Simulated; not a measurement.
## KMnF3: exchange against the Hubbard U, a fit and a prediction

One exchange coupling of KMnF3 was computed for several values of U. Fit a simple law to all rows but one, and predict the row left out.

Method: PBEsol with U = 4 eV on Mn d; plane-wave spin-polarised DFT, collinear, default PAW files, exchange couplings from one run's states.

### 1. Starting point

The structure is cubic, space group Pm-3m (No. 221). Conventional cell: a = 4.189 Å, b = 4.189 Å, c = 4.189 Å, α = 90.00°, β = 90.00°, γ = 90.00°. K has 12 F at 2.96 Å nearest. Mn has 6 F at 2.09 Å nearest. Nearest to F lie 2 Mn at 2.09 Å and 4 K at 2.96 Å. Farther neighbours and most contacts between anions are not listed.

### 2. The reference run

Contents of input.yaml:

```yaml
crystal:
  lattice:
    - [8.3786, 0.0, 0.0]
    - [4.1893, 4.1893, 0.0]
    - [4.1893, 0.0, 4.1893]
  atoms:
    - { symbol: K, position: [0.75, 0.5, 0.5] }
    - { symbol: K, position: [0.25, 0.5, 0.5] }
    - { symbol: Mn, position: [0.0, 0.0, 0.0], spin: 4.2 }
    - { symbol: Mn, position: [0.5, 0.0, 0.0], spin: -4.2 }
    - { symbol: F, position: [0.25, 0.0, 0.0] }
    - { symbol: F, position: [0.75, 0.0, 0.0] }
    - { symbol: F, position: [0.75, 0.5, 0.0] }
    - { symbol: F, position: [0.25, 0.5, 0.0] }
    - { symbol: F, position: [0.75, 0.0, 0.5] }
    - { symbol: F, position: [0.25, 0.0, 0.5] }
magnetization:
  spin_polarized: true
kpoints:
  mp_grid: { grid: [4, 8, 8] }
  band_path:
    path:
      - [0.0, 0.0, 0.0]
      - [0.0, 0.5, 0.0]
      - [0.25, 0.625, 0.25]
      - [0.75, 0.75, 0.375]
      - [0.0, 0.0, 0.0]
      - [0.5, 0.5, 0.5]
      - [0.5, 0.75, 0.25]
    npoints: 11
hamiltonian:
  xc: pbesol
  hubbard:
    sites: [{ species: Mn, l: d, u_eff: 4.0, starting_ns: occupation_matrices }]
scf:
  occupations: { method: fermi_dirac, width: 0.1 }
  lower_state_search: "off"
output:
  write_bands: true
  eigenstates:
    nscf_kmesh: { grid: [4, 8, 8] }
    top_band: c90
    exchange_couplings: { magnetic: [{ species: Mn }] }
checkpoint:
  read: ground.run
```

On the command line:

```sh
$ dft run input.yaml --threads 4 --pin off --max-ram 15360MiB --backend cpu --events-out ev --progress --plain --runs-dir out
```

Numbers of over 12 decimals in the logs are rounded to 6 here.

The log of the run:

```text
[...]
k-point 1 ↑: bands = [... 41 lower, 3.3015, 3.3015, 4.7351, 4.7545, 9.0294, 10.9335, 10.9335, 10.9421, ... 11 higher]
  k-point 2 ↑: bands = [... 41 lower, 3.4319, 3.4319, 4.6965, 4.7362, 9.6924, 10.9460, 10.9460, 10.9545, ... 11 higher]
  k-point 18 ↓: bands = [... 41 lower, 3.4173, 3.4173, 4.8307, 4.8307, 10.8978, 10.9118, 10.9440, 10.9440, ... 11 higher]
Occupation matrices written to <dir>
[key lines of the parts left out:]
SCF converged after 13 iterations
Magnetization: 0.0000 μB (45.0000 up, 45.0000 down)
Free energy (F): -15579.452559 eV
Fermi energy:    7.053761 eV
```

Run time: 3.9 min. Hardware: 4 threads of Arm Neoverse V1, shared host; peak memory 2.2 GiB; 16 min of CPU time.

The state is antiferromagnetic, the couplings are taken by the formula for constrained moments, and E = −Σ J_ij e_i·e_j over ordered pairs of unit vectors. The series follows the Mn–Mn pairs at 4.19 Å that are the strongest in this run. The other runs read the same saved state with another U_eff and converge it again.

### 3. The series

| U (eV) | J (meV) | mean-field temperature (K) | largest moment (μB) | cheapest rotation on the mesh | gap |
| --- | --- | --- | --- | --- | --- |
| 0 | -6.577 | 305 | 4.08 | not negative | open |
| 2.4 | ? | ? | ? | ? | ? |
| 4 | -2.559 | 117 | 4.18 | not negative | open |
| 5.6 | -1.768 | 80.2 | 4.21 | not negative | open |

The cheapest rotation is the lowest energy of a small turn of the moments; a negative one marks a state that is not the lowest by its couplings. Wanted: J at U = 2.4 eV.

### 4. The fit

As a first guess: antiferromagnetic exchange by virtual hops, direct or through an anion, goes as t²/(U + Δ) in its simplest form, with a hopping t and an offset Δ that U does not change. Then 1/|J| is a straight line in U: 1/|J| = a + b U.

| x = U | y = 1/\|J\| | x − x̄ | y − ȳ | fit |
| --- | --- | --- | --- | --- |
| 0 | 0.1520 | -3.20 | -0.217 | 0.1419 |
| 4 | 0.3908 | 0.800 | 0.0213 | 0.4264 |
| 5.6 | 0.5656 | 2.4 | 0.196 | 0.5402 |

With x̄ = 3.200 and ȳ = 0.3695, least squares gives b = Σ(x − x̄)(y − ȳ)/Σ(x − x̄)² = 0.07113 and a = ȳ − b x̄ = 0.1419. At x = 2.4 the line gives y = 0.3126, so J = -3.20 meV.

### 5. Results

| Item | Value |
| --- | --- |
| J predicted by the fit | -3.20 meV |
| J of the withheld run | -3.69 meV |
| mean-field temperature of the withheld run | 169 K |
| largest moment of the withheld run | 4.15 μB |
| its cheapest rotation and gap | not negative, open |

**Reading.** The fit predicts -3.20 meV, and the withheld run gave -3.69 meV: a miss of 13 %. The line holds the rows used within 9 % of J, so the simple law is only rough over this range. No offset Δ is read from this fit.

Caveats: Leaving out the upper third of the empty bands moves the rigid couplings by up to 4.8 % in these runs, a measure of how firm the rows are. Temperatures are mean-field values for classical spins, which lie above the model's own transition. Against total energies, these couplings put the other orders at 9.8 meV («antiferro q=(0,1/2,1/2) +−», self-consistent 8.7), 20 meV («antiferro q=(0,0,1/2) +−», self-consistent 19) and 31 meV («ferro +», self-consistent 29) a magnetic atom above «antiferro q=(1/2,1/2,1/2) +−» (free energies at a smearing of 0.1 eV; pairs out to 10.3 Å, the last 1 Å of which moves the sums by up to 0.0044 meV; q in fractions of the reciprocal vectors of the smallest cell). The cell is a database entry; whether it is the phase that this substance takes at low temperature was not checked, so the results belong to this structure alone. The program's own search for lower states was off in the run that this rests on.

[Logs and program files are shortened in this print: banners, set-up blocks, solver, clock and traceback lines can be left out without a mark of their own.]

[Logs are printed without paths, hosts, clocks, repeated set-up lines and the standing remarks that a program may print on its own settings, such as how far it seeks lower states.]

[Hosts, paths, dates, database ids (printed as entryN), source tags and the programs' standing remarks are cut or masked in the printed files.]

[Where a cell is said to come from a database of computed structures, the database is the Materials Project.]
